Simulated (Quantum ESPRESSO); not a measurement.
# Band extrema and thermoelectric coefficients of SnO2

Aim: where do the bands of SnO2 have their extrema, how heavy are electrons and holes, and what Seebeck coefficient follows?

Program: Quantum ESPRESSO 7.5. Level of theory: DFT PBEsol, scalar-relativistic, plane waves, GBRV ultrasoft pseudopotentials. Results are calculated unless marked as measured.

## Step 1: Set-up

The structure is cubic, space group Pa-3 (No. 205). The conventional cell has a = 5.175 Å, b = 5.175 Å, c = 5.175 Å, α = 90.00°, β = 90.00°, γ = 90.00°. Sn has 6 O at 2.11 Å nearest. Nearest to O lie 3 Sn at 2.11 Å. Farther neighbours and most contacts between anions are not listed.

## Step 2: A first look on a coarse mesh

A cheap first run: it tells metal from semiconductor and sets the mesh and the occupations of what follows.

probe.in reads:

```
&CONTROL
  calculation = 'scf'
  prefix      = 'x'
  outdir      = './tmp'
  pseudo_dir  = './pseudo'
  tprnfor     = .true.
  tstress     = .true.
  verbosity   = 'high'
/
&SYSTEM
  ibrav       = 0
  nat         = 12
  ntyp        = 2
  ecutwfc     = 45.0
  ecutrho     = 270.0
  occupations = 'smearing'
  smearing    = 'gaussian'
  degauss     = 0.01
/
&ELECTRONS
  conv_thr         = 1.0d-07
  mixing_beta      = 0.7
  electron_maxstep = 100
/
ATOMIC_SPECIES
 Sn    118.7100  Sn.upf
 O      15.9990  O.upf
CELL_PARAMETERS angstrom
     5.175256000    0.000000000    0.000000000
     0.000000000    5.175256000    0.000000000
     0.000000000    0.000000000    5.175256000
ATOMIC_POSITIONS crystal
 Sn     0.000000000   0.500000000   0.500000000
 Sn     0.500000000   0.500000000   0.000000000
 Sn     0.500000000   0.000000000   0.500000000
 Sn     0.000000000   0.000000000   0.000000000
 O      0.338902000   0.161098000   0.838902000
 O      0.161098000   0.838902000   0.338902000
 O      0.838902000   0.338902000   0.161098000
 O      0.661098000   0.661098000   0.661098000
 O      0.338902000   0.338902000   0.338902000
 O      0.161098000   0.661098000   0.838902000
 O      0.838902000   0.161098000   0.661098000
 O      0.661098000   0.838902000   0.161098000
K_POINTS automatic
 4 4 4 0 0 0
```

Command:

```console
OMP_NUM_THREADS=1 mpirun -n 8 pw.x -nk 8 -in probe.in > probe.out
```

What it wrote:

```text
Program PWSCF v.7.5

     This program is part of the open-source Quantum ESPRESSO suite
     for quantum simulation of materials; please cite
         "P. Giannozzi et al., J. Phys.:Condens. Matter 21 395502 (2009);
         "P. Giannozzi et al., J. Phys.:Condens. Matter 29 465901 (2017);
         "P. Giannozzi et al., J. Chem. Phys. 152 154105 (2020);
     in publications or presentations arising from this work. More details at

     Message from routine setup:
     using ibrav=0 with symmetry is DISCOURAGED, use correct ibrav instead

     G-vector sticks info
     --------------------
     sticks:   dense  smooth     PW     G-vecs:    dense   smooth      PW
     Sum        2061    1369    401                70319    38161    6031

     Using Slab Decomposition

     bravais-lattice index     =            0
     lattice parameter (alat)  =       9.7798  a.u.
     unit-cell volume          =     935.3887 (a.u.)^3
     number of atoms/cell      =           12
     number of atomic types    =            2
     number of electrons       =       104.00
     number of Kohn-Sham states=           62
     kinetic-energy cutoff     =      45.0000  Ry
     charge density cutoff     =     270.0000  Ry
     scf convergence threshold =      1.0E-07
     mixing beta               =       0.7000
     number of iterations used =            8  plain     mixing
     Exchange-correlation= SLA  PW   PSX  PSC
                           (   1   4  10   8   0   0   0)

     celldm(1)=   9.779816  celldm(2)=   0.000000  celldm(3)=   0.000000
     celldm(4)=   0.000000  celldm(5)=   0.000000  celldm(6)=   0.000000

     crystal axes: (cart. coord. in units of alat)
               a(1) = (   1.000000   0.000000   0.000000 )
               a(2) = (   0.000000   1.000000   0.000000 )
               a(3) = (   0.000000   0.000000   1.000000 )

     reciprocal axes: (cart. coord. in units 2 pi/alat)
               b(1) = (  1.000000  0.000000  0.000000 )
               b(2) = (  0.000000  1.000000  0.000000 )
               b(3) = (  0.000000  0.000000  1.000000 )

     PseudoPot. # 1 for Sn read from file:
     ./pseudo/Sn.upf
     Pseudo is Ultrasoft + core correction, Zval = 14.0
     Using radial grid of  891 points,  6 beta functions with:
                l(1) =   0
                l(2) =   0
                l(3) =   1
                l(4) =   1
                l(5) =   2
                l(6) =   2
     Q(r) pseudized with  8 coefficients,  rinner =    1.350   1.350   1.350
                                                       1.350   1.350

     PseudoPot. # 2 for O  read from file:
     ./pseudo/O.upf
     Pseudo is Ultrasoft + core correction, Zval =  6.0
     Using radial grid of  737 points,  5 beta functions with:
                l(1) =   0
                l(2) =   0
                l(3) =   1
                l(4) =   1
                l(5) =   2
     Q(r) pseudized with  8 coefficients,  rinner =    0.900   0.900   0.900
                                                       0.900   0.900

     atomic species   valence    mass     pseudopotential
     Sn               14.00   118.71000     Sn( 1.00)
     O                 6.00    15.99900     O ( 1.00)

     24 Sym. Ops., with inversion, found (18 have fractional translation)

                                    s                        frac. trans.

      isym =  1     identity

 cryst.   s( 1) = (     1          0          0      )
                  (     0          1          0      )
                  (     0          0          1      )

 cart.    s( 1) = (  1.0000000  0.0000000  0.0000000 )
                  (  0.0000000  1.0000000  0.0000000 )
                  (  0.0000000  0.0000000  1.0000000 )

      isym =  2     180 deg rotation - cart. axis [0,0,1]

 cryst.   s( 2) = (    -1          0          0      )    f =(  0.5000000 )
                  (     0         -1          0      )       (  0.0000000 )
                  (     0          0          1      )       (  0.5000000 )

 cart.    s( 2) = ( -1.0000000  0.0000000  0.0000000 )    f =(  0.5000000 )
                  (  0.0000000 -1.0000000  0.0000000 )       (  0.0000000 )
                  (  0.0000000  0.0000000  1.0000000 )       (  0.5000000 )

      isym =  3     180 deg rotation - cart. axis [0,1,0]

 cryst.   s( 3) = (    -1          0          0      )    f =(  0.0000000 )
                  (     0          1          0      )       (  0.5000000 )
                  (     0          0         -1      )       (  0.5000000 )

 cart.    s( 3) = ( -1.0000000  0.0000000  0.0000000 )    f =(  0.0000000 )
                  (  0.0000000  1.0000000  0.0000000 )       (  0.5000000 )
                  (  0.0000000  0.0000000 -1.0000000 )       (  0.5000000 )

      isym =  4     180 deg rotation - cart. axis [1,0,0]

 cryst.   s( 4) = (     1          0          0      )    f =( -0.5000000 )
                  (     0         -1          0      )       (  0.5000000 )
                  (     0          0         -1      )       (  0.0000000 )

 cart.    s( 4) = (  1.0000000  0.0000000  0.0000000 )    f =( -0.5000000 )
                  (  0.0000000 -1.0000000  0.0000000 )       (  0.5000000 )
                  (  0.0000000  0.0000000 -1.0000000 )       (  0.0000000 )

      isym =  5     120 deg rotation - cart. axis [-1,-1,-1]

 cryst.   s( 5) = (     0          0          1      )
                  (     1          0          0      )
                  (     0          1          0      )

 cart.    s( 5) = (  0.0000000  1.0000000  0.0000000 )
                  (  0.0000000  0.0000000  1.0000000 )
                  (  1.0000000  0.0000000  0.0000000 )

      isym =  6     120 deg rotation - cart. axis [-1,1,1]

 cryst.   s( 6) = (     0          0         -1      )    f =(  0.0000000 )
                  (    -1          0          0      )       (  0.5000000 )
                  (     0          1          0      )       (  0.5000000 )

 cart.    s( 6) = (  0.0000000 -1.0000000  0.0000000 )    f =(  0.0000000 )
                  (  0.0000000  0.0000000  1.0000000 )       (  0.5000000 )
                  ( -1.0000000  0.0000000  0.0000000 )       (  0.5000000 )

      isym =  7     120 deg rotation - cart. axis [1,1,-1]

 cryst.   s( 7) = (     0          0         -1      )    f =( -0.5000000 )
[...]
cart.    s( 7) = (  0.0000000  1.0000000  0.0000000 )    f =( -0.5000000 )
[...]
isym =  8     120 deg rotation - cart. axis [1,-1,1]

 cryst.   s( 8) = (     0          0          1      )    f =(  0.5000000 )
[...]
k = 0.0000 0.2500-0.5000 (  4770 PWs)   bands (ev):

[...]
17.3591  17.3591  18.0945  18.0945  19.6419  19.6421

     occupation numbers
[...]
0.0000   0.0000   0.0000   0.0000   0.0000   0.0000

          k = 0.0000-0.5000-0.5000 (  4780 PWs)   bands (ev):

[...]
17.6284  17.6284  17.6284  17.6284  20.0499  20.0499

     occupation numbers
[...]
0.0000   0.0000   0.0000   0.0000   0.0000   0.0000

          k = 0.2500 0.2500 0.2500 (  4779 PWs)   bands (ev):

[...]
16.9418  17.8532  17.8532  18.0928  19.3624  19.3624

     occupation numbers
[...]
0.0000   0.0000   0.0000   0.0000   0.0000   0.0000

          k = 0.2500 0.2500-0.5000 (  4782 PWs)   bands (ev):

[...]
17.3211  17.3211  17.8162  17.8162  19.7007  19.7007

     occupation numbers
[...]
0.0000   0.0000   0.0000   0.0000   0.0000   0.0000

          k = 0.2500-0.5000-0.5000 (  4736 PWs)   bands (ev):

[...]
17.3646  17.3646  17.3646  17.3646  20.4539  20.4539

     occupation numbers
[...]
0.0000   0.0000   0.0000   0.0000   0.0000   0.0000

          k =-0.5000-0.5000-0.5000 (  4776 PWs)   bands (ev):

[...]
17.0998  17.0998  17.0998  17.0998  20.8013  20.8014

     occupation numbers
[...]
0.0000   0.0000   0.0000   0.0000   0.0000   0.0000

          k = 0.0000-0.5000 0.2500 (  4770 PWs)   bands (ev):

[...]
9.5434   9.5434   9.7597   9.7597  13.7870  13.7870  14.6594  14.6594
    17.6576  17.6576  18.0829  18.0829  19.0601  19.0601

     occupation numbers
     1.0000   1.0000   1.0000   1.0000   1.0000   1.0000   1.0000   1.0000
     1.0000   1.0000   1.0000   1.0000   1.0000   1.0000   1.0000   1.0000
     1.0000   1.0000   1.0000   1.0000   1.0000   1.0000   1.0000   1.0000
     1.0000   1.0000   1.0000   1.0000   1.0000   1.0000   1.0000   1.0000
     1.0000   1.0000   1.0000   1.0000   1.0000   1.0000   1.0000   1.0000
     1.0000   1.0000   1.0000   1.0000   1.0000   1.0000   1.0000   1.0000
     1.0000   1.0000   1.0000   1.0000   0.0000   0.0000   0.0000   0.0000
     0.0000   0.0000   0.0000   0.0000   0.0000   0.0000

     the Fermi energy is    10.2425 ev

!    total energy              =    -893.73261851 Ry
     estimated scf accuracy    <          7.5E-09 Ry
     smearing contrib. (-TS)   =      -0.00001881 Ry
     internal energy E=F+TS    =    -893.73259971 Ry

     The total energy is F=E-TS. E is the sum of the following terms:
     one-electron contribution =    -210.08177104 Ry
     hartree contribution      =     188.68760404 Ry
     xc contribution           =    -228.60625968 Ry
     ewald contribution        =    -643.73217302 Ry

     convergence has been achieved in   9 iterations

     Forces acting on atoms (cartesian axes, Ry/au):

     atom    1 type  1   force =     0.00000000   -0.00000000    0.00000000
     atom    2 type  1   force =    -0.00000000    0.00000000    0.00000000
     atom    3 type  1   force =     0.00000000    0.00000000    0.00000000
     atom    4 type  1   force =    -0.00000000    0.00000000   -0.00000000
     atom    5 type  2   force =    -0.00041643    0.00041643   -0.00041643
     atom    6 type  2   force =     0.00041643   -0.00041643   -0.00041643
     atom    7 type  2   force =    -0.00041643   -0.00041643    0.00041643
     atom    8 type  2   force =     0.00041643    0.00041643    0.00041643
     atom    9 type  2   force =    -0.00041643   -0.00041643   -0.00041643
     atom   10 type  2   force =     0.00041643    0.00041643   -0.00041643
     atom   11 type  2   force =    -0.00041643    0.00041643    0.00041643
     atom   12 type  2   force =     0.00041643   -0.00041643    0.00041643
     The non-local contrib.  to forces
     atom    1 type  1   force =     0.00000000   -0.00000000    0.00000000
     atom    2 type  1   force =     0.00000000   -0.00000000    0.00000000
     atom    3 type  1   force =     0.00000000   -0.00000000   -0.00000000
     atom    4 type  1   force =     0.00000000   -0.00000000   -0.00000000
[...]
The ionic contribution  to forces
[...]
The local contribution  to forces
[...]
The core correction contribution to forces
[...]
The Hubbard contrib.    to forces
[...]
The SCF correction term to forces
[...]
atom    5 type  2   force =    -0.00000097    0.00000097   -0.00000097
     atom    6 type  2   force =     0.00000097   -0.00000097   -0.00000097
     atom    7 type  2   force =    -0.00000097   -0.00000097    0.00000097
     atom    8 type  2   force =     0.00000097    0.00000097    0.00000097
     atom    9 type  2   force =    -0.00000097   -0.00000097   -0.00000097
     atom   10 type  2   force =     0.00000097    0.00000097   -0.00000097
     atom   11 type  2   force =    -0.00000097    0.00000097    0.00000097
     atom   12 type  2   force =     0.00000097   -0.00000097    0.00000097

     Total force =     0.002040     Total SCF correction =     0.000005

     Computing stress (Cartesian axis) and pressure

          total   stress  (Ry/bohr**3)                   (kbar)     P=      -82.94
  -0.00056379   0.00000000   0.00000000          -82.94        0.00        0.00
   0.00000000  -0.00056379   0.00000000            0.00      -82.94        0.00
   0.00000000   0.00000000  -0.00056379            0.00        0.00      -82.94

     kinetic stress (kbar)  18651.55      0.00      0.00
                                0.00  18651.55      0.00
                                0.00      0.00  18651.55

     local   stress (kbar)   3665.39     -0.00      0.00
                               -0.00   3665.39      0.00
                                0.00      0.00   3665.39

     nonloc. stress (kbar)   9310.77      0.00      0.00
                                0.00   9310.77      0.00
                                0.00      0.00   9310.77

     hartree stress (kbar)   9891.40      0.00      0.00
                                0.00   9891.40     -0.00
                                0.00     -0.00   9891.40

     exc-cor stress (kbar)   7545.07     -0.00     -0.00
                               -0.00   7545.07      0.00
                               -0.00      0.00   7545.07

     corecor stress (kbar) -15401.33     -0.00     -0.00
                               -0.00 -15401.33      0.00
                               -0.00      0.00 -15401.33

     ewald   stress (kbar) -33745.78     -0.00     -0.00
                               -0.00 -33745.78     -0.00
                               -0.00     -0.00 -33745.78

     hubbard stress (kbar)      0.00      0.00      0.00
                                0.00      0.00      0.00
                                0.00      0.00      0.00

     DFT-D   stress (kbar)      0.00      0.00      0.00
[...]
XDM     stress (kbar)      0.00      0.00      0.00
[...]
dft-nl  stress (kbar)      0.00      0.00      0.00
                                0.00      0.00      0.00
                                0.00      0.00      0.00

     TS-vdW  stress (kbar)      0.00      0.00      0.00
                                0.00      0.00      0.00
                                0.00      0.00      0.00

     MDB     stress (kbar)      0.00      0.00      0.00
                                0.00      0.00      0.00
                                0.00      0.00      0.00

     3D-RISM stress (kbar)      0.00      0.00      0.00
                                0.00      0.00      0.00
                                0.00      0.00      0.00

     Writing all to output data dir ./tmp/x.save/ :
     XML data file, charge density, pseudopotentials, collected wavefunctions

   JOB DONE.
```

Run time: 16 s. Hardware: 8 MPI ranks of Arm Neoverse V2, shared host; peak memory 0.13 GiB.

A gap read on the k-mesh alone can miss the band edges.

Numbers from this step:

```
free energy                  : -12159.8517 eV
energy per atom              : -1013.3210 eV
volume per atom              : 11.55 Å³
pressure                     : -8.294 GPa
gap on the ground-state mesh : 0.5071 eV
```

The cell starts stretched (-8.3 GPa), and the mesh shows a gap of 0.51 eV.

[end of part 1 of 8]

[Launcher and loader lines and one remark on files are left out of these logs.]

[Logs are printed without paths, hosts, clocks, repeated set-up lines and the standing remarks that a program may print on its own settings, such as how far it seeks lower states.]

[Hosts, paths, dates, database ids (printed as entryN), source tags and the programs' standing remarks are cut or masked in the printed files.]
